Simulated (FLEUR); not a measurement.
## EuS: which magnetic order is lowest

Aim: find out whether EuS carries moments, and which collinear order costs least.

Main program and level: FLEUR MaX-R8.1; PW91 with U = 4.8 eV on Eu f; all-electron FLAPW, Dirac cores, scalar-relativistic bands.

The database entry behind the starting cell differs from later determinations by our own check (0.1 to 0.3 % short, probably kX units), so it need not match the best structure at ambient conditions.

## (1) The starting structure

Symmetry: Fm-3m, No. 225, cubic system. The conventional cell has a = 5.957 Å, b = 5.957 Å, c = 5.957 Å, α = 90.00°, β = 90.00°, γ = 90.00°. Eu has 6 S at 2.98 Å nearest. Nearest to S lie 6 Eu at 2.98 Å. Farther neighbours and most contacts between anions are not listed.

As a file:

```xyz
2
Lattice="0.0000 2.9785 2.9785 2.9785 0.0000 2.9785 2.9785 2.9785 0.0000" Properties=species:S:1:pos:R:3 pbc="T T T"
Eu    0.0000    0.0000    0.0000
S     2.9785    2.9785    2.9785
```

## (2) Order 1, typed as ferro +

The parallel start comes first: it shows whether parallel moments hold. A Hubbard U acts on the open shell, since semilocal functionals spread its electrons too much.

The file n_mmp_mat seeds the f occupations with whole cubic orbitals by Hund's first rule, so that the U acts from the first pass. inpgen writes inp.xml from crystal.txt; cutoffs, mixing, functional, smearing and local orbitals are then set in the file. The k list default-1 (kpts.xml, not shown) is a Γ-centred 6×6×6 mesh; where the ranks do not divide the number of points, some are split in two of half the weight.

The input, inp.xml:

```
<?xml version="1.0" encoding="UTF-8" standalone="no"?>
<fleurInput fleurInputVersion="0.39">
   <comment>
      EuS
   </comment>
   <calculationSetup>
      <cutoffs Kmax="3.6" Gmax="10.8" GmaxXC="10.8" numbands="0"/>
      <scfLoop itmax="130" minDistance="0.0001" maxIterBroyd="15" imix="Anderson" alpha="0.05" precondParam="0.0" spinf="2.0" sdNocoIR="T"/>
      <coreElectrons ctail="T" frcor="F" kcrel="0" coretail_lmax="0"/>
      <xcFunctional name="pw91" relativisticCorrections="F"/>
      <magnetism jspins="2"/>
      <soc l_soc="F" theta="0.0" phi="0.0" spav="F"/>
      <expertModes spex="0" secvar="F"/>
      <geometryOptimization l_f="F" forcealpha="1.0" forcemix="BFGS" epsdisp="0.00001" epsforce="0.00001"/>
      <ldaU l_linMix="F" mixParam="0.05" spinf="1.0"/>
   </calculationSetup>
   <cell>
      <bzIntegration valenceElectrons="23.0" mode="hist" fermiSmearingEnergy="0.00110248">
         <kPointListSelection listName="default-1"/>
         <xi:include xmlns:xi="http://www.w3.org/2001/XInclude" href="kpts.xml"> </xi:include>
      </bzIntegration>
      <xi:include xmlns:xi="http://www.w3.org/2001/XInclude" href="sym.xml"> </xi:include>
      <bulkLattice scale="1.0">
         <bravaisMatrix>
            <row-1>    0.0000000000000000     5.6285492621210995     5.6285492621210995</row-1>
            <row-2>    5.6285492621210995     0.0000000000000000     5.6285492621210995</row-2>
            <row-3>    5.6285492621210995     5.6285492621210995     0.0000000000000000</row-3>
         </bravaisMatrix>
      </bulkLattice>
   </cell>
   <atomSpecies>
      <species name="Europium (7.000" element="Eu" atomicNumber="63">
         <mtSphere radius="2.8" gridPoints="925" logIncrement="0.014"/>
         <atomicCutoffs lmax="10" lnonsphr="8"/>
         <electronConfig flipSpins="F">
            <coreConfig>(1s1/2) (2s1/2) (2p1/2) (2p3/2) (3s1/2) (3p1/2) (3p3/2) (4s1/2) (3d3/2) (3d5/2) (4p1/2) (4p3/2) (4d3/2) (4d5/2)</coreConfig>
            <valenceConfig>(5s1/2) (5p1/2) (5p3/2) (6s1/2) (4f5/2) (4f7/2)</valenceConfig>
            <stateOccupation state="(4f5/2)" spinUp="3.0" spinDown="0.0"/>
            <stateOccupation state="(4f7/2)" spinUp="4.0" spinDown="0.0"/>
         </electronConfig>
         <energyParameters s="6" p="6" d="5" f="4"/>
         <ldaU l="3" U="4.8" J="0.0" l_amf="F"/>
         <lo type="SCLO" l="0" n="5" eDeriv="0"/>
         <lo type="SCLO" l="1" n="5" eDeriv="0"/>
      </species>
      <species name="Sulfur (S)" element="S" atomicNumber="16">
         <mtSphere radius="2.17" gridPoints="717" logIncrement="0.016"/>
         <atomicCutoffs lmax="8" lnonsphr="6"/>
         <electronConfig flipSpins="F">
            <coreConfig>(1s1/2) (2s1/2) (2p1/2) (2p3/2)</coreConfig>
            <valenceConfig>(3s1/2) (3p1/2) (3p3/2)</valenceConfig>
            <stateOccupation state="(3p1/2)" spinUp="0.666667" spinDown="0.666667"/>
            <stateOccupation state="(3p3/2)" spinUp="1.333333" spinDown="1.333333"/>
         </electronConfig>
         <energyParameters s="3" p="3" d="3" f="4"/>
      </species>
   </atomSpecies>
   <atomGroups>
      <atomGroup species="Europium (7.000">
         <relPos label="                   1">.0000000000 .0000000000 .0000000000</relPos>
         <force calculate="T" relaxXYZ="TTT"/>
      </atomGroup>
      <atomGroup species="Sulfur (S)">
         <relPos label="                   2">1.000/2.000 1.000/2.000 1.000/2.000</relPos>
         <force calculate="T" relaxXYZ="TTT"/>
      </atomGroup>
   </atomGroups>
   <output dos="F" band="F" slice="F">
      <bandDOS minEnergy="-.5*Htr" maxEnergy="0.5*Htr" sigma="0.015" storeEVData="T"/>
      <plotting iplot="0" polar="F">
         <plot TwoD="T" vec1="  1.0  0.0  0.0" vec2="  0.0  1.0  0.0" vec3="  0.0  0.0  1.0" zero="  0.0  0.0  0.0" file="plot"/>
      </plotting>
      <moessbauerParams electricFieldGradient="F" isomerShift="F" coreHyperfine="F" valenceHyperfine="F"/>
   </output>
</fleurInput>
```

The input, crystal.txt:

```
EuS
&input film=F cartesian=F /
0.00000000000  2.97850000000  2.97850000000
2.97850000000  0.00000000000  2.97850000000
2.97850000000  2.97850000000  0.00000000000
1.8897261246
1.0 1.0 1.0

2
63 0.00000000000  0.00000000000  0.00000000000 : 7.000
16 0.50000000000  0.50000000000  0.50000000000

&kpt div1=6 div2=6 div3=6 gamma=T /
```

Command:

```bash
$ OMP_NUM_THREADS=1 inpgen -f crystal.txt > inpgen.log  # inp.xml is then edited as shown
$ OMP_NUM_THREADS=1 mpirun -n 4 fleur_MPI > fleur.log
```

The log of the run:

```text
Welcome to FLEUR        (www.flapw.de)
      MaX-Release 8.1          (www.max-centre.eu)

 ========== k-point set info ==========
 Selected k-point list: default-1
 k-point list type: mesh
 6 x 6 x 6
 Number of k points: 16

 ------------Calculation Setup---------------------------
 Number of MPI-tasks      :            4
 Number of PE/node        :            4
 Number of OMP-threads    :            1
 k-points in parallel     :            4
 pe's per k-point         :            1
 No of k-point loops      :            4
 Eigenvalue solver        :       lapack
 Number of basis functions:          307
 Approximate size of matrices (H+S) per k-point:         0.001 GB
 --------------------------------------------------------
 Iteration:     1   Distance:       6.81502751 me/bohr^3
 Iteration:     2   Distance:       5.95393362 me/bohr^3
 Iteration:     3   Distance:       2.97789943 me/bohr^3
 Iteration:     4   Distance:       2.53236800 me/bohr^3
 Iteration:     5   Distance:       1.65775435 me/bohr^3
 Iteration:     6   Distance:       0.44748451 me/bohr^3
 Iteration:     7   Distance:       0.28066526 me/bohr^3
 Iteration:     8   Distance:       0.07840734 me/bohr^3
 Iteration:     9   Distance:       0.04092126 me/bohr^3
 Iteration:    10   Distance:       0.00759904 me/bohr^3
 Iteration:    11   Distance:       0.01223777 me/bohr^3
 Iteration:    12   Distance:       0.00160092 me/bohr^3
 Iteration:    13   Distance:       0.00047145 me/bohr^3
 Iteration:    14   Distance:       0.00023764 me/bohr^3
 Iteration:    15   Distance:       0.00003142 me/bohr^3

 ********************************************************************
 Run finished successfully
 Stop message:
   all done
 ********************************************************************

--- out.xml (last complete iteration) ---
<iteration numberForCurrentRun="   15" overallNumber="   15">
         [... left out ...]
         <bandgap value="0.3734309938" units="eV"/>
         <sumValenceSingleParticleEnergies value="-2.8145870188" units="Htr"/>
         <FermiEnergy value="0.2459345076" units="Htr"/>
         <valenceDensity>
            <mtCharges spin="1">
               <mtCharge atomType="1" total="11.0413317" s="1.0412194" p="2.9375174" d="0.1867609" f="6.8727661"/>
               <mtCharge atomType="2" total="2.2117682" s="0.7466857" p="1.4540165" d="0.0097309" f="0.0010631"/>
            </mtCharges>
            <mtCharges spin="2">
               <mtCharge atomType="1" total="4.1100997" s="1.0340265" p="2.9094270" d="0.1433785" f="0.0201101"/>
               <mtCharge atomType="2" total="2.2726077" s="0.7523630" p="1.5158939" d="0.0036899" f="0.0005260"/>
            </mtCharges>
            <spinDependentCharge spin="1" total="15.0000000" interstitial="1.7469001" mtSpheres="13.2530999"/>
            <spinDependentCharge spin="2" total="8.0000000" interstitial="1.6172926" mtSpheres="6.3827074"/>
            <totalCharge value="23.0000000000"/>
         </valenceDensity>
         [... left out ...]
         <allElectronCharges>
            <spinDependentCharge spin="1" total="43.0000000" interstitial="1.7469520" mtSpheres="41.2530480"/>
            <spinDependentCharge spin="2" total="36.0000000" interstitial="1.6173466" mtSpheres="34.3826534"/>
            <totalCharge value="78.9999999864"/>
         </allElectronCharges>
         <magneticMomentsInMTSpheres units="muBohr">
            <globalMagMoment atomType="1" vec="0.00000   0.00000   6.93123"/>
            <localMagMoment atomType="1" vec="0.00000   0.00000   6.93123"/>
            <globalMagMoment atomType="2" vec="0.00000   0.00000  -0.06084"/>
            <localMagMoment atomType="2" vec="0.00000   0.00000  -0.06084"/>
         </magneticMomentsInMTSpheres>
         <moessbauerParams unitsHFF="kG" unitsIS="e/bohr^3" unitsEFG="Htr/bohr^2">
         </moessbauerParams>
         <totalEnergy value="   -11253.2734728169" units="Htr">
            <sumOfEigenvalues value="    -6898.0952530804">
               <coreElectrons value="-6895.2806660617"/>
               <valenceElectrons value="-2.8145870188"/>
            </sumOfEigenvalues>
            <densityCoulombPotentialIntegral value="-18747.9261502890"/>
            <densityEffectivePotentialIntegral value="-19101.3426150124"/>
            <chargeDenXCDenIntegral value="-270.9150719454"/>
            <FockExchangeEnergyValence value="0.0000000000"/>
            <FockExchangeEnergyCore value="0.0000000000"/>
            <atomTypeDependentContributions atomType="1">
               <electronNucleiInteractionDifferentMTs value="13304.9993064495"/>
               <MadelungTerm value="-27.3489095017"/>
            </atomTypeDependentContributions>
            <atomTypeDependentContributions atomType="2">
               <electronNucleiInteractionDifferentMTs value="472.4557921355"/>
               <MadelungTerm value="-7.4338365319"/>
            </atomTypeDependentContributions>
            <dftUCorrection value="-0.5951569598"/>
            <tkbTimesEntropy value="0.0000004376"/>
            <freeEnergy value="-11253.2734732544"/>
            <extrapolationTo0K value="-11253.2734730357"/>
         </totalEnergy>
         <ldaUDensityMatrix>
            <densityMatrixFor spin="1" atomType="1" uIndex="1" l="3" U="4.80000000" J="0.00000000">
               (+0.98188,+0.00000) (+0.00000,+0.00000) (+0.00000,+0.00000) (+0.00000,+0.00000) (-0.00032,+0.00000) (+0.00000,+0.00000) (+0.00000,+0.00000)
               (+0.00000,+0.00000) (+0.98165,+0.00000) (+0.00000,+0.00000) (+0.00000,+0.00000) (+0.00000,+0.00000) (+0.00064,+0.00000) (+0.00000,+0.00000)
               (+0.00000,+0.00000) (+0.00000,+0.00000) (+0.98204,+0.00000) (+0.00000,+0.00000) (+0.00000,+0.00000) (+0.00000,+0.00000) (-0.00032,+0.00000)
               (+0.00000,+0.00000) (+0.00000,+0.00000) (+0.00000,+0.00000) (+0.98163,+0.00000) (+0.00000,+0.00000) (+0.00000,+0.00000) (+0.00000,+0.00000)
               (-0.00032,+0.00000) (+0.00000,+0.00000) (+0.00000,+0.00000) (+0.00000,+0.00000) (+0.98204,+0.00000) (+0.00000,+0.00000) (+0.00000,+0.00000)
               (+0.00000,+0.00000) (+0.00064,+0.00000) (+0.00000,+0.00000) (+0.00000,+0.00000) (+0.00000,+0.00000) (+0.98165,+0.00000) (+0.00000,+0.00000)
               (+0.00000,+0.00000) (+0.00000,+0.00000) (-0.00032,+0.00000) (+0.00000,+0.00000) (+0.00000,+0.00000) (+0.00000,+0.00000) (+0.98188,+0.00000)
            </densityMatrixFor>
            <densityMatrixFor spin="2" atomType="1" uIndex="1" l="3" U="4.80000000" J="0.00000000">
               (+0.00382,+0.00000) (+0.00000,+0.00000) (+0.00000,+0.00000) (+0.00000,+0.00000) (+0.00185,+0.00000) (+0.00000,+0.00000) (+0.00000,+0.00000)
               (+0.00000,+0.00000) (+0.00074,+0.00000) (+0.00000,+0.00000) (+0.00000,+0.00000) (+0.00000,+0.00000) (+0.00069,+0.00000) (+0.00000,+0.00000)
               (+0.00000,+0.00000) (+0.00000,+0.00000) (+0.00287,+0.00000) (+0.00000,+0.00000) (+0.00000,+0.00000) (+0.00000,+0.00000) (+0.00185,+0.00000)
               (+0.00000,+0.00000) (+0.00000,+0.00000) (+0.00000,+0.00000) (+0.00525,+0.00000) (+0.00000,+0.00000) (+0.00000,+0.00000) (+0.00000,+0.00000)
               (+0.00185,+0.00000) (+0.00000,+0.00000) (+0.00000,+0.00000) (+0.00000,+0.00000) (+0.00287,+0.00000) (+0.00000,+0.00000) (+0.00000,+0.00000)
               (+0.00000,+0.00000) (+0.00069,+0.00000) (+0.00000,+0.00000) (+0.00000,+0.00000) (+0.00000,+0.00000) (+0.00074,+0.00000) (+0.00000,+0.00000)
               (+0.00000,+0.00000) (+0.00000,+0.00000) (+0.00185,+0.00000) (+0.00000,+0.00000) (+0.00000,+0.00000) (+0.00000,+0.00000) (+0.00382,+0.00000)
            </densityMatrixFor>
         </ldaUDensityMatrix>
         <ldaUDensityMatrixConvergence>
            <distance spin="1" distance="0.000000"/>
            <distance spin="2" distance="0.000000"/>
         </ldaUDensityMatrixConvergence>
         <densityConvergence units="me/bohr^3">
            <chargeDensity spin="1" distance="0.0000173635"/>
            <chargeDensity spin="2" distance="0.0000152136"/>
            <overallChargeDensity distance="0.0000314190"/>
            <spinDensity distance="0.0000088731"/>
         </densityConvergence>
      </iteration>
```

Elapsed: 11 s, on 4 MPI ranks of Arm Neoverse V1, shared host; peak memory 0.23 GiB.

Read from the output:

| Quantity | Value |
| --- | --- |
| free energy | -306217.1710 eV |
| program's band gap on this mesh (in a metal only a level spacing) | 0.3734 eV |
| magnetization | 7 μB |
| final state | ferromagnetic, with opposed induced moments |
| largest moment | 6.931 μB |

After 15 cycles the largest moment stands at 6.93 μB.

[end of part 1 of 3]

[Logs and program files are shortened in this print: banners, set-up blocks, solver, clock and traceback lines can be left out without a mark of their own.]

[Logs are printed without paths, hosts, clocks, repeated set-up lines and the standing remarks that a program may print on its own settings, such as how far it seeks lower states.]

[Hosts, paths, dates, database ids (printed as entryN), source tags and the programs' standing remarks are cut or masked in the printed files.]

[Where a cell is said to come from a database of computed structures, the database is the Materials Project.]
